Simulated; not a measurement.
# As (R-3m): coupling and resistivity by level of theory, part 2 of 5

Each step names its level of theory.

So far. Step 2 (Relaxing tightly for phonons): The largest force is now 2.8e-4 eV/Å and the largest stress component 0.0032 GPa. Step 3 (Relaxing tightly for phonons (LDA, PAW)): The largest force is now 3.0e-5 eV/Å and the largest stress component 5.1e-4 GPa, small enough for phonons.

**4. Coupling and resistivity: LDA at its own relaxed cell**

Level of this step: DFT LDA, scalar-relativistic, plane waves, PAW.

The functional sets the lattice constant, the bands and the force constants.

Contents of input.yaml:

```yaml
crystal:
  lattice:
    - [1.8810320894, 1.0860143832, 3.3276761563]
    - [-1.8810320894, 1.0860143832, 3.3276761563]
    - [0.0, -2.1720287664, 3.3276761563]
  atoms:
    - { symbol: As, position: [0.7696516924, 0.7696516924, 0.7696516924] }
    - { symbol: As, position: [0.2303483076, 0.2303483076, 0.2303483076] }
kpoints:
  mp_grid: { grid: [9, 9, 9] }
hamiltonian:
  xc: lda
scf:
  occupations: { method: methfessel_paxton, width: 0.2 }
output:
  eigenvalues: true
phonons:
  method: dfpt
  qmesh: [3, 3, 3]
  temperatures: { t_max: 1000, t_step: 50 }
  qpath:
    path:
      - [[0.0, 0.0, 0.0], [0.5, 0.5, 0.5], [0.76232689, 0.23767311, 0.5]]
      - [[0.5, -0.23767311, 0.23767311], [0.5, 0.0, 0.0], [0.0, 0.0, 0.0], [0.36883656, -0.36883656, 0.0]]
      - [[0.63116344, 0.0, 0.36883656], [0.5, 0.0, 0.5], [0.0, 0.0, 0.0]]
    npoints: 10
  electrical_resistivity:
    mesh: [12, 12, 12]
    temperatures: [20.0, 50.0, 80.0, 100.0, 150.0, 200.0, 273.0, 300.0, 400.0, 500.0, 600.0, 800.0]
  superconductivity: { mesh: [12, 12, 12], eliashberg_equations: false }
```

Run with:

```console
dft run input.yaml --threads 4 --pin off --max-ram 10240MiB --backend cpu --events-out ev --progress --plain --runs-dir out
```

Numbers of over 12 decimals in the logs are rounded to 6 here.

The log of the run:

```text
[...]
Crystal: 2 atoms, lattice volume = 40.787 Å³
Basis set: ecut = 420 eV, 797 PW (Γ), exchange–correlation on 54×54×54 points (8 copies of the dense FFT grid, shifted against one another)
Bands: 19, of which v1, the nominal top of the filled ones, is band 15 counted from 1 (14 counted from 0)
Symmetry: 12 space group operations
k-points: 85 of 729
[...]
SCF iter   1: F=—  HF=-9547.356701 eV  |F-HF|=—  |Δ(HF+E_count)|=         —  Δρ=5.07e-3  dr2=5.14e-3  ethr=1.77e-3  ⟨swp⟩=5.0  Hψ=7175  notcnv=0
[...]
SCF iter  10: F=-9547.353851 eV  HF=-9547.353851 eV  |F-HF|=0.00e0  |Δ(HF+E_count)|=  1.82e-12  S|Δr|=    0.00e0  Δρ=4.10e-8  dr2=7.08e-13  ethr=1.00e-12  ⟨swp⟩=4.9  Hψ=5976  notcnv=0
SCF 1 converged in 10 iterations: F = -9547.353851 eV  dr2 = 7.08e-13
[...]
NSCF: frozen V_eff on 85 k-points
[...]
DFPT response loops at q = (0, 0, 0) (fractional): preconditioner auto → Kerker (q_TF=auto, 2.592 Å⁻¹) (partly filled bands, converged f_vac=0.001); β = 1.00, the filter's whole step (`scf.mixing.beta` (0.50) is not read by the response loops under this deck's `scf.mixing.preconditioner`; to damp them name `kerker` or `kerker_dos`, under which they read `scf.mixing.beta`, and type it under 1.00, their step now; both keys bind the ground state too); Broyden in place of MSR1
[...]
SCF iter   1: F=—  HF=-9547.356701 eV  |F-HF|=—  |Δ(HF+E_count)|=         —  Δρ=5.07e-3  dr2=5.14e-3  ethr=1.77e-3  ⟨swp⟩=5.0  Hψ=7175  notcnv=0
[...]
SCF iter  10: F=-9547.353851 eV  HF=-9547.353851 eV  |F-HF|=0.00e0  |Δ(HF+E_count)|=  1.82e-12  S|Δr|=    0.00e0  Δρ=4.08e-8  dr2=7.07e-13  ethr=1.00e-12  ⟨swp⟩=2.1  Hψ=3240  notcnv=0
SCF 2 converged in 10 iterations: F = -9547.353851 eV  dr2 = 7.07e-13
[...]
SCF converged after 10 iterations
Stability not checked: this state was not tested for a lower state beside it, because cold or Methfessel-Paxton smearing, or corrected tetrahedra, fill the levels in a way that the test cannot read (fill_not_monotonic; see scf.lower_state_search)
Free energy (F): -9547.353851 eV
[...]
Internal energy: -9547.353687 eV  (E = F + TS)
E sigma→0 (E₀):  -9547.353810 eV
Entropy (-TS):   -0.000164 eV (-0.082 meV/atom)
Fermi energy:    11.251837 eV
Step filling:    the computed levels leave a gap of 0.0860 eV = 0.4 smearing widths at the electron count; against every level under it full and every level over it empty, smearing changes F+E_penalty+E_count by -0.154 meV and its σ→0 estimate by -0.113 meV
[...]
--- Band table (eV; the first three rows and the last of 85) ---
  k-point 0: bands = [... 11 lower, 5.7145, 8.8918, 9.1510, 9.1510, 13.4179, 14.4428, 14.4428, 17.7897]
  k-point 1: bands = [... 11 lower, 5.0069, 8.8950, 9.0734, 9.3579, 13.4821, 14.0757, 14.1511, 17.0788]
  k-point 2: bands = [... 11 lower, 3.4844, 8.7964, 8.9058, 9.8128, 12.9269, 13.3003, 13.3925, 17.1892]
  k-point 84: bands = [... 11 lower, 0.8523, 7.7734, 9.0532, 10.5137, 12.2109, 12.2617, 14.2846, 19.2201]
--- Phonons (Γ-DFPT): 2 representative perturbations + reference (Σ response iterations 9) ---
  ASR residual: 1.100e-5 → 0.000e0 eV/Å²; symmetrization residual: 5.910e-12 eV/Å²
  ASR residual per site (eV/Å²): 1.10e-5 1.10e-5
  Γ frequencies (cm⁻¹): 0.00 0.00 0.00 164.21 164.21 239.67
--- Phonons (arbitrary-q DFPT): 6 irreducible q on the 3×3×3 mesh ---
  q = [0.0000, 0.0000, 0.0000] (star 1, of the zone-centre solve; hermiticity 1.66e-13, symmetrization 7.47e-13): -0.00 0.00 0.00 164.21 164.21 239.67
  q = [0.0000, 0.0000, 0.3333] (star 6, 3 solved perturbations on 405 of 729 k-point pairs; hermiticity 6.91e-9, symmetrization 3.64e-13): 90.48 90.74 133.10 204.30 204.79 238.37
  q = [0.0000, 0.3333, 0.3333] (star 6, 2 solved perturbations in 1134 linear systems a pass and spin channel, the states on 729 of 729 k-point pairs; hermiticity 4.42e-9, symmetrization 3.19e-13): 72.09 73.32 116.11 170.48 203.86 214.39
[...]
sum rule: each row above includes the acoustic sum rule's correction from the zone centre's row sums; it moved no ω² by more than (0.20 cm⁻¹)²
  mesh force constants: q→R imaginary residual 0.00e0; ASR residual 1.100e-5 → 0.000e0 eV/Å²; symmetrization residual 1.066e-14 eV/Å²
  interpolated dispersion: 73 rows × 6 modes
  density of states and harmonic sums: on the 21×21×21 q-mesh, interpolated from the force constants of a 3×3×3 supercell (no non-analytic term)
  largest difference from the sums on the solved wave vectors: F 3.32e-2 eV, S 4.27e-5 and C_V 1.02e-5 eV/K
  zero-point energy: 0.055855 eV/cell   skipped modes (ω ≤ 0): 3   left out of the sums: 5.40e-5 of the cell's modes: C_V's classical limit lies that fraction below 3 k_B per atom; for a crystal, a wire or a layer, F and S can be off by more, and a phonons.interpolated_qmesh denser along its periods is the remedy for the sampling
--- Electrical resistivity: potentials and phonons of a 3×3×3 supercell ---
  scattering by harmonic phonons alone, with no dipole-dipole term; scattering by other electrons, impurities, surfaces and spin disorder is left out, and so is spin–orbit coupling
  the resistivity is that of a variational response, whose dependence on the energy is improved iteratively
  at the Fermi level of each mesh (of a tensor a third of its trace):
           mesh   spin    states/(eV spin)  plasma energy (eV)         λ      λ_tr    ħω_log (meV)
       12×12×12                     0.0788              3.4388    0.1368    0.1427          12.811
          6×6×6                     0.0909              3.6403    0.1582    0.1702          14.115
          3×3×3                     0.1849              4.6392    0.3040    0.3573          15.710
  resistivity on the deck's mesh, µΩ·cm:
     T (K)       trace/3  mesh converged            xx            yy            zz    lowest order   relaxation time
     20.00     8.7731e-2              no     8.4292e-2     8.4293e-2     9.4609e-2       1.2191e-1         8.7773e-2
     50.00     9.6947e-1              no     8.6765e-1     8.6765e-1      1.1731e0        1.1181e0         9.6715e-1
     80.00      2.4606e0              no      2.1729e0      2.1729e0      3.0361e0        2.6759e0          2.4352e0
    100.00      3.5732e0              no      3.1482e0      3.1482e0      4.4233e0        3.8001e0          3.5170e0
    150.00      6.3604e0              no      5.5957e0      5.5957e0      7.8898e0        6.6077e0          6.2191e0
    200.00      9.0556e0              no      7.9667e0      7.9667e0      1.1233e1        9.3529e0          8.8366e0
    273.00      1.2893e1              no      1.1348e1      1.1348e1      1.5984e1        1.3305e1          1.2574e1
    300.00      1.4300e1              no      1.2589e1      1.2589e1      1.7723e1        1.4764e1          1.3946e1
    400.00      1.9498e1              no      1.7179e1      1.7179e1      2.4136e1        2.0214e1          1.9030e1
    500.00      2.4720e1              no      2.1798e1      2.1798e1      3.0565e1        2.5861e1          2.4153e1
    600.00      3.0003e1              no      2.6475e1      2.6475e1      3.7060e1        3.1870e1          2.9351e1
    800.00      4.0848e1              no      3.6073e1      3.6073e1      5.0398e1        4.5703e1          4.0075e1
  mean free path at 20 K (of a tensor a third of its trace): 6876 nm by what each carries, 5441 by the Fermi surface alone
[...]
the resistivity times a path that all electrons share, by the Fermi surface of the deck's mesh alone (a third of the trace): 4.792e-15 Ω·m²
  not converged in the mesh (λ; λ_tr; the resistivity at 20 K by 66.82 %; the resistivity at 50 K by 45.13 %; the resistivity at 80 K by 41.58 %; the resistivity at 100 K by 40.37 %; the resistivity at 150 K by 38.95 %; the resistivity at 200 K by 38.50 %; the resistivity at 273 K by 38.35 %; the resistivity at 300 K by 38.34 %; the resistivity at 400 K by 38.32 %; the resistivity at 500 K by 38.17 %; the resistivity [...]
  vibrations of 27 cells: unjudged by the run; compare a larger repeat
  the changes of the potential over all sites missed a rigid shift's by 0.00 % (the site terms' by 0.03 %)
  between the force constants' wavevectors the phonons are obtained by Fourier interpolation alone: no band lies on both sides of the Fermi level on the points of kpoints.mp_grid
--- Superconductivity: potentials and phonons of a 3×3×3 supercell ---
  pairing by harmonic phonons, in the closed forms alone; spin fluctuations are left out, and so is spin–orbit coupling
           mesh         λ    ħω_log (meV)  μ* declared at (meV)
       12×12×12    0.1368          12.811               16.886
          6×6×6    0.1582          14.115               17.019
          3×3×3    0.3040          15.710               18.171
  λ by the species' shares of the modes' patterns: As 0.1368
  transition temperature on the deck's mesh (K), isotropic and anisotropic, restricted to the Fermi surface (FSR) and over the full bandwidth (FBW), and the last with the density of states resolved in a narrower window:
        μ*   McMillan   Allen–Dynes      iso. FSR      iso. FBW    aniso. FSR    aniso. FBW  narrow window
      0.08      0.000         0.000             -             -             -             -              -
      0.10      0.000         0.000             -             -             -             -              -
      0.12      0.000         0.000             -             -             -             -              -
      0.13          -             -             -             -             -             -              -
      0.14          -             -             -             -             -             -              -
      0.16          -             -             -             -             -             -              -
      0.20          -             -             -             -             -             -              -
  not judged without the Eliashberg equations: between neighbouring meshes, the two finest first, λ moves by 15.63 % and 92.21 %
  vibrations of 27 cells: unjudged by the run; compare a larger repeat
[...]
```

Wall time 2.7 min (4 threads of Arm Neoverse V2, shared host); peak memory 1.6 GiB.

Numbers from this step:

```
zero point energy                                                              : 0.05585 eV/cell
share of imaginary modes in the plain interpolation between solved wavevectors : 0
highest frequency, solved or plainly interpolated                              : 256.9 cm⁻¹
Debye temperature (second moment)                                              : 300 K
resistivity at 300 K                                                           : 14.3 μΩ cm, mean of the axes
coupling constant λ                                                            : 0.1368
density of states at the Fermi level                                           : 0.07876 states/eV a spin and cell
log mean phonon energy ħω_log                                                  : 12.81 meV
transport coupling constant λ_tr                                               : 0.1469, 0.1469, 0.1343 (xx, yy, zz)
Drude plasma energy                                                            : 3.669, 3.669, 2.924 eV (xx, yy, zz)
resistivity times mean free path                                               : 43.67, 43.67, 56.4 × 10⁻¹⁶ Ω m² (xx, yy, zz)
second-moment phonon energy ħω₂                                                : 16.89 meV
coupling λ by branch                                                           : 0.0362, 0.0265, 0.0236, 0.0266, 0.0141, 0.00976 (branches by rank of frequency)
```

Solved on the 3×3×3 mesh alone; all other wavevectors are interpolated. Phonon branches along the path, in cm⁻¹:

```csv
point,branch 1,branch 2,branch 3,branch 4,branch 5,branch 6
Γ,0,0,0,164,164,240
halfway,56,56,74,201,201,249
T,83,83,107,230,230,257
halfway,84,91,105,204,209,235
H2,89,95,115,179,188,213
jump to H0,89,95,115,179,188,213
halfway,110,118,133,189,212,212
L,112,123,138,208,211,240
halfway,67,70,107,196,209,230
Γ,0,0,0,164,164,240
halfway,62,95,129,194,213,222
S0,97,105,114,176,199,203
jump to S2,97,105,114,176,199,203
halfway,80,82,104,172,179,207
F,66,78,101,162,174,212
halfway,58,60,112,177,212,222
Γ,0,0,0,164,164,240
```

The phonon branches as a text plot (rows in cm⁻¹; labels by their first letter):

```
    252 |   ********
    241 |***        *          ****   ****                     **
    230 |      ****  *       **    ***    **                 **
    219 |     *    ** **                    ******         **
    209 |           *   *************        ****** **********
    198 |    *       **      **    **      * **** **      *   *
    187 |   *         *******        *    * *    *  *    *
    177 | **            ***          **   **      *******  *****
    166 |*                             ***           ******    **
    155 |
    145 |                       **
    134 |                  *****  *          *****
    123 |                ** ****   *           ****
    112 |        *    ***  *******          * *   **     ****
    102 |      ** ****   ***     *  *            ********    *
     91 |     *    *******        *        * * **  **
     80 |      *********           *        * *     ******    *
     70 |    **                     **                ******
     59 |   **                            ** *              *  *
     48 |  **                         *     *                *
     37 |  *                         *    *                   *
     27 | *                           ** * *                  *
     16 |*                             * **                    *
      5 |                              ***                      *
         Γ       T     H|H     L        Γ         S|S  F        Γ
```

The Eliashberg function α²F has structure finer than the step of the table below, so its rows give means over 1 meV, whole bins alone (the curve runs from 0.124 to 31.7 meV). Peaks (meV: height): α²F 10.1: 0.0709, 11.6: 0.0732, 12.8: 0.0838, 22.5: 0.145, 26.3: 0.0789; α²F tr 10.1: 0.0704, 11.6: 0.0707, 12.8: 0.0797, 22.5: 0.174, 26.0: 0.0759.

The Eliashberg function α²F by phonon energy; means over each step:

```csv
phonon energy (meV),α²F,α²F tr
1,2.2e-4,2.5e-4
2,0.00271,0.00300
3,0.00445,0.00481
4,0.00615,0.00659
5,0.00771,0.00816
6,0.00952,0.0101
7,0.0119,0.0126
8,0.0162,0.0171
9,0.0389,0.0398
10,0.0646,0.0639
11,0.0560,0.0542
12,0.0525,0.0514
13,0.0663,0.0633
14,0.0424,0.0388
15,0.0302,0.0256
16,0.0184,0.0154
17,0.00479,0.00412
18,2.8e-5,2.6e-5
19,0,0
20,0.00287,0.00337
21,0.0418,0.0512
22,0.118,0.140
23,0.130,0.157
24,0.0879,0.108
25,0.0453,0.0534
26,0.0653,0.0663
27,0.0349,0.0341
28,0.0294,0.0268
29,0.0271,0.0232
30,0.0166,0.0128
31,0.00759,0.00508
```

Resistivity, by row:

```csv
T (K),ρ_xx (μΩ cm),ρ_yy,ρ_zz,"ρ by Ziman's lowest order, mean","ρ by relaxation times, mean",within 2 % of the coarser mesh
20,0.08429,0.08429,0.09461,0.1219,0.08777,no
50,0.8676,0.8676,1.173,1.118,0.9671,no
80,2.173,2.173,3.036,2.676,2.435,no
100,3.148,3.148,4.423,3.8,3.517,no
150,5.596,5.596,7.89,6.608,6.219,no
200,7.967,7.967,11.23,9.353,8.837,no
273,11.35,11.35,15.98,13.31,12.57,no
300,12.59,12.59,17.72,14.76,13.95,no
400,17.18,17.18,24.14,20.21,19.03,no
500,21.8,21.8,30.56,25.86,24.15,no
600,26.47,26.47,37.06,31.87,29.35,no
800,36.07,36.07,50.4,45.7,40.08,no
```

Some points of the scattering mesh along the symmetry lines, up to three branches each (those of largest λ), at most 39 rows; the frequencies are those of the scattering step, which can differ from the solved and plainly interpolated ones; single rows converge slowly. Mode couplings:

```csv
q1,q2,q3,branch,ħω (meV),λ_q,half width (meV)
0.1667,0.1667,0.1667,1,4.86,0.0818,4.79e-4
0.1667,0.1667,0.1667,2,4.86,0.0818,4.79e-4
0.1667,0.1667,0.1667,3,6.39,0.115,0.00116
0.3333,0.3333,0.3333,1,8.74,0.0274,5.19e-4
0.3333,0.3333,0.3333,3,11.36,0.0417,0.00133
0.3333,0.3333,0.3333,6,31.39,0.0331,0.00807
0.5,0,0,1,13.94,3.16e-4,1.52e-5
0.5,0,0,3,17.11,5.63e-5,4.08e-6
0.5,0,0,6,29.71,1.30e-4,2.85e-5
0.3333,0,0,1,11.22,0.0031,9.65e-5
0.3333,0,0,4,25.33,0.00271,4.30e-4
0.3333,0,0,6,29.55,0.00364,7.86e-4
0.1667,0,0,1,5.17,0.0478,3.16e-4
0.1667,0,0,2,5.8,0.0652,5.42e-4
0.1667,0,0,4,22.66,0.0509,0.00647
0.3333,0,0.3333,2,9.09,0.0424,8.68e-4
0.3333,0,0.3333,3,14.4,0.0403,0.00207
0.3333,0,0.3333,4,21.14,0.0644,0.00712
0.1667,0,0.1667,1,4.29,0.0697,3.17e-4
0.1667,0,0.1667,3,10.97,0.087,0.00259
0.1667,0,0.1667,4,21.92,0.0728,0.00866
```

Largest shares of lambda; single rows converge slowly. Strongest modes:

```csv
q1,q2,q3,star,branch,ħω (meV),λ_q,half width (meV)
0,0.08333,0.08333,6,1,1.397,0.4713,2.27e-4
0,0,0.08333,6,1,2.216,0.3408,4.14e-4
0,0.08333,0.08333,6,2,1.875,0.2415,2.10e-4
0,0.08333,-0.08333,6,1,2.652,0.2403,4.18e-4
0.08333,0.08333,0.1667,6,1,2.176,0.2269,2.66e-4
0,0.08333,0.1667,12,1,3.848,0.1033,3.78e-4
0,0,0.08333,6,2,2.875,0.2022,4.14e-4
0.25,0.3333,0.4167,12,1,7.736,0.09054,0.001341
```

300 K. The cumulative share of the conductivity by mean free path:

```csv
mean free path (nm),along x,along z
10,0.00574,0.00281
11.2,0.00593,0.00307
12.6,0.00698,0.00499
14.1,0.00857,0.00553
15.8,0.0145,0.00646
17.8,0.0308,0.0127
19.9,0.0376,0.0236
22.4,0.0500,0.0459
25.1,0.0727,0.130
28.2,0.132,0.222
31.6,0.214,0.388
35.5,0.357,0.592
39.8,0.666,0.893
44.7,0.901,0.994
```

Resistivity by mesh:

```csv
mesh,T (K),mean rho (μΩ cm)
12x12x12,20,0.08773
12x12x12,300,14.3
12x12x12,800,40.85
6x6x6,20,0.04658
6x6x6,300,14.66
6x6x6,800,42.39
3x3x3,20,0.04239
3x3x3,300,29.47
3x3x3,800,82.17
```

No LO-TO term; unit eigenvectors of the mass-weighted matrix. Modes at Γ:

```csv
mode,frequency (cm⁻¹),symmetry
1,0.0,unnamed
2,0.0,unnamed
3,0.0,unnamed
4,164.2,Eg
5,164.2,Eg
6,239.7,A1g
```

Displacements in mode 5 (164.2 cm⁻¹), the largest set to 1:
```
As1 -0.75  1.00  0.00
As2  0.75 -1.00  0.00
```

Displacements in mode 6 (239.7 cm⁻¹), the largest set to 1:
```
As1  0.00  0.00 -1.00
As2  0.00  0.00  1.00
```

Harmonic. Thermo, by row:

```csv
T (K),F_vib (meV/atom),S (J/mol-atom/K),C_V (J/mol-atom/K)
0,27.93,0,0
50,27.3,4.045,8.21
100,22.94,12.8,16.96
150,14.25,20.49,20.71
200,1.96,26.71,22.39
250,-13.24,31.81,23.26
300,-30.86,36.09,23.75
350,-50.55,39.78,24.06
400,-72.01,43.01,24.26
450,-95.06,45.87,24.4
500,-119.5,48.45,24.5
550,-145.2,50.79,24.58
600,-172.1,52.93,24.63
650,-200.1,54.9,24.68
700,-229,56.73,24.71
750,-258.8,58.44,24.74
800,-289.5,60.04,24.77
850,-321.1,61.54,24.79
900,-353.3,62.96,24.8
950,-386.3,64.3,24.82
1000,-419.9,65.57,24.83
```

Some states were left unconverged by the eigensolver. By its own test the run is not converged in the mesh. λ = 0.137 and 14.3 μΩ cm at 300 K. The run's own test puts 38 % between its two finest meshes on the component of the resistivity at 300 K that moves most, so it is not converged. By the run's own test λ moves by 16 % between its two finest scattering meshes.

(Part 2 of 5 ends here.)

[Logs are printed without paths, hosts, clocks, repeated set-up lines and the standing remarks that a program may print on its own settings, such as how far it seeks lower states.]

[Hosts, paths, dates, database ids (printed as entryN), source tags and the programs' standing remarks are cut or masked in the printed files.]
